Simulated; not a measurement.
## Ge (P6_3/mmc, 4 atoms in the cell): vibrational entropy S against temperature, fitted and tested on a withheld row

This is not the structure that Ge takes at ambient pressure and room temperature (diamond type); it is a model or a phase of other conditions.

System: Ge (P6_3/mmc, 4 atoms in the cell), 4 Ge in the cell. Cell as run: a = 3.791, b = 3.791, c = 6.263 Å, angles 90.0, 90.0, 120.0°, 4 atoms. From the study “Ge (P6_3mc, 4 atoms in the cell): from the cell to its phonons”.

Method: DFT PBEsol, scalar-relativistic, plane waves, PAW; PAW set soft_1. Settings shared by all rows: cutoff 420 eV, 12×12×8 k-mesh, 3×3×2 q-mesh, Methfessel-Paxton occupations, smearing width 0.2 eV, PAW set soft 1. The program's warnings: phonon interpolation lacks quadrupole term and symmetry narrowed by fft grid. These are harmonic frequencies at zero temperature: anharmonic shifts, linewidths and thermal expansion are left out.

Harmonic thermodynamic functions per atom, from the density of states. Interpolated from a 3×3×2 q mesh.

The table, with one value held back:

| temperature (K) | vibrational entropy S (J/mol-atom/K) |
| --- | --- |
| 0 | 0.00 |
| 50 | 7.09 |
| 100 | 18.20 |
| 200 | 33.37 |
| 300 | 43.06 |
| 400 | 50.08 |
| 500 | 55.57 |
| 600 | ? |
| 700 | 63.90 |
| 800 | 67.22 |
| 900 | 70.14 |
| 1000 | 72.76 |

Fit the rows given and predict the vibrational entropy S at temperature = 600 K.

**Law.** At high temperature the harmonic entropy is S = 3R [ln(T/θ₀) + 1] + b/T², with kθ₀ the geometric mean of ħω, so S − 3R ln T is a straight line in 1/T² (3R = 24.943 J/(mol K), T in K). Only rows from 300 K up are used. In symbols, S − 3R ln T = c0 + c1 (10⁴/T²), with vibrational entropy S in J/mol-atom/K.

**Fit.** Least squares on 7 rows: the means are 0.0388556 for 10⁴/T² and -99.4462 for S − 3R ln T; the sums about the means are Sxx = 0.00819644 and Sxy = 0.0266986. So c1 = Sxy/Sxx = 3.2573 and c0 = -99.4462 − c1 × 0.0388556 = -99.5728.

| temperature (K) | 10⁴/T² | S − 3R ln T | computed | fit | computed − fit |
| --- | --- | --- | --- | --- | --- |
| 300 | 0.11111 | -99.2117 | 43.06 | 43.061 | -0.001 |
| 400 | 0.0625 | -99.3675 | 50.08 | 50.078 | 0.002 |
| 500 | 0.04 | -99.4435 | 55.57 | 55.571 | -0.001 |
| 700 | 0.020408 | -99.5062 | 63.90 | 63.900 | 0.000 |
| 800 | 0.015625 | -99.5169 | 67.22 | 67.215 | 0.005 |
| 900 | 0.012346 | -99.5349 | 70.14 | 70.142 | -0.002 |
| 1000 | 0.01 | -99.5429 | 72.76 | 72.763 | -0.003 |

The intercept is 3R (1 − ln θ₀), so θ₀ = exp(1 − c0/3R) = 147 K, or 102 cm⁻¹.

**Prediction.** At temperature = 600 K, 10⁴/T² = 0.027778, the fit gives S − 3R ln T = -99.4823, so the law predicts 60.079 J/mol-atom/K. The computed value is 60.08 J/mol-atom/K, within one unit of its last digit of the prediction. The row lies between fitted rows, so this is an interpolation.

The run (DFPT phonons, PBEsol, Ge, 4 atoms, k-mesh 12×12×8, cutoff 420 eV, q-mesh 3×3×2) took 26 min on 4 threads of Arm Neoverse V1, shared host.

[Hosts, paths, dates, database ids (printed as entryN), source tags and the programs' standing remarks are cut or masked in the printed files.]
